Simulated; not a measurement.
**BeS (F-43m): refractive index against wavelength**

The refractive index of BeS (F-43m) below the direct gap (5.65 eV on the mesh) is read from one computed spectrum, n = √(Re ε).

The structure is cubic, space group F-43m (No. 216). Conventional cell: a = 4.850 Å, b = 4.850 Å, c = 4.850 Å, α = 90.00°, β = 90.00°, γ = 90.00°. Around S on site c lie 4 Be at 2.10 Å. Be on site a has 4 S at 2.10 Å as nearest neighbours.

Method: PBE, independent particles, k-mesh 12×12×12 with interpolation inside its cells, Gaussian parameter 0.15 eV.

Launch of the response step: `dft run input.yaml --threads 4 --pin off --max-ram 8192MiB --backend cpu --events-out ev --progress --plain --runs-dir out`. The run took 4 s, on 4 threads of Arm Neoverse V1, with other jobs on the host.

```tsv
wavelength (nm)	photon energy E (eV)	n
700	1.771	2.4515
633	1.959	2.4655
532	2.331	2.4990
450	2.755	2.5476
405	3.061	2.5911
365	3.397	2.6487
308	4.025	?
```

In the single-oscillator model n² − 1 = E₀E_d/(E₀² − E²), so 1/(n² − 1) = E₀/E_d − E²/(E₀E_d) is linear in E².

Working, on the rows shown:

| x = E² (eV²) | y = 1/(n² − 1) |
| --- | --- |
| 3.13716 | 0.199607 |
| 3.83641 | 0.196901 |
| 5.43137 | 0.190658 |
| 7.59115 | 0.182141 |
| 9.37179 | 0.175015 |
| 11.5384 | 0.166234 |

Means: x̄ = 6.8177, ȳ = 0.18509. Σ(x − x̄)(y − ȳ) = -0.2134, Σ(x − x̄)² = 53.76. Slope = -0.2134 / 53.76 = -0.003969; intercept = ȳ − slope · x̄ = 0.21215. Turned back into n, the line misses the rows shown by at most 0.00083.

What does the fit predict for the withheld row, and how well does it do?

At x = 16.204 the line gives y = 0.14784, that is 2.7864. The run gave 2.7958, so the extrapolation is off by 0.0094, 3 % of the range in the table.

Refitted with all rows, the slope is -0.00404 and the intercept 0.21257. These give E₀ = √(intercept/−slope) = 7.25 eV and E_d = E₀/intercept = 34.1 eV; E₀ is 1.3 times the direct gap. The electronic limit at long wavelengths, without lattice vibrations, is n = √(1 + 1/intercept) = 2.388. The cell comes from an older database entry, whose edges can be off by a per cent or so. Excitons are left out and so are local fields; PBE gaps are as a rule too small.

[Logs are printed without paths, hosts, clocks, repeated set-up lines and the standing remarks that a program may print on its own settings, such as how far it seeks lower states.]
